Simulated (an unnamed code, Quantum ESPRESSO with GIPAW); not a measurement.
# From a shielding tensor to span, skew and asymmetry: 13C in C6H6BrN

A GIPAW calculation (PBEsol, plane-wave PAW, Quantum ESPRESSO with GIPAW in a patched development version; no macroscopic shape term) gives this shielding tensor, in ppm and Cartesian axes, for one C site of C6H6BrN (atom 7; CNCH; site symmetry m):

```
      3.11        0.00       26.50
      0.00      108.69        0.00
     34.90        0.00      -73.15
```

The cell is the P2_1/m form of a database entry, atoms relaxed, static and at 0 K.

To turn shieldings into shifts, lines fitted to measured solids are used. 13C: δ = (162.2 − σ), zero at TMS, fitted to 6 measured values, from C, KHCO3, Li2CO3, MgCO3, Na2CO3 and SiC, with a scatter of 0.77 ppm r.m.s., on σ without the shape term. Kinds of site that fitted badly were split off after the misses were seen, so the scatter is that of the points kept.

**Task.** Find the isotropic shielding, the principal values, span and skew, and the reduced anisotropy and asymmetry, and turn them into shifts.

1. The isotropic value is a third of the trace: (3.11 + 108.69 − 73.15) / 3 = 12.9 ppm.

2. Line positions depend to first order on the symmetric part alone, (σ + σᵀ)/2. The antisymmetric part, at most 4.2 ppm here, drops out. Less the isotropic value, the symmetric part is

```
     -9.77        0.00       30.70
      0.00       95.81        0.00
     30.70        0.00      -86.03
```

3. For this traceless matrix D, let p = tr(D²)/6 = 3094 and q = det(D)/2 = -4870. With φ = arccos(q / p^(3/2)) / 3 = 30.54°, the eigenvalues are 2√p cos(φ + 120°·m): 95.8, 1.0 and -96.9. So σ11 = -84.0, σ22 = 13.9 and σ33 = 108.7 ppm.

4. Span Ω = σ33 − σ11 = 192.7 ppm. Skew κ = 3(σ_iso − σ22)/Ω = -0.02.

5. In the Haeberlen order, zz is the value farthest from σ_iso (-84.0), yy the nearest (13.9). The reduced anisotropy is σ_zz − σ_iso = -96.9 ppm and η = (σ_yy − σ_xx)/(σ_zz − σ_iso) = 0.98.

6. On the shift scale δ = (162.2 − σ): δ_iso = 149.3 ppm, δ11 = 246.2, δ22 = 148.3, δ33 = 53.5 ppm. From the shielding alone, a static powder pattern of a rigid site has its edges at δ11 and δ33 and its peak at δ22; dipolar coupling to nearby protons would widen it unless decoupled. The line's scatter, 0.77 ppm, is the least error to expect on δ_iso.

Measured cost of this study's runs, whether or not they are used above (PBEsol, H6C6BrN, 28 atoms, k-mesh 3×3×3, cutoff 65 Ry), all on 4 MPI ranks of Arm Neoverse V1, shared host:

| program | run | wall time |
| --- | --- | --- |
| Quantum ESPRESSO's pw.x | SCF | 2.6 min |
| Quantum ESPRESSO's gipaw.x | NMR shieldings | 38 min |

Each time is that of one step. Some steps read the files of earlier runs, which need not all be listed here.

[Banner, clock, file and message-heading lines were taken out of the pw.x and gipaw.x logs.]

[Logs are printed without paths, hosts, clocks, repeated set-up lines and the standing remarks that a program may print on its own settings, such as how far it seeks lower states.]

[Hosts, paths, dates, database ids (printed as entryN), source tags and the programs' standing remarks are cut or masked in the printed files.]

[This study's Quantum ESPRESSO runs used a patched development version (8.0dev).]
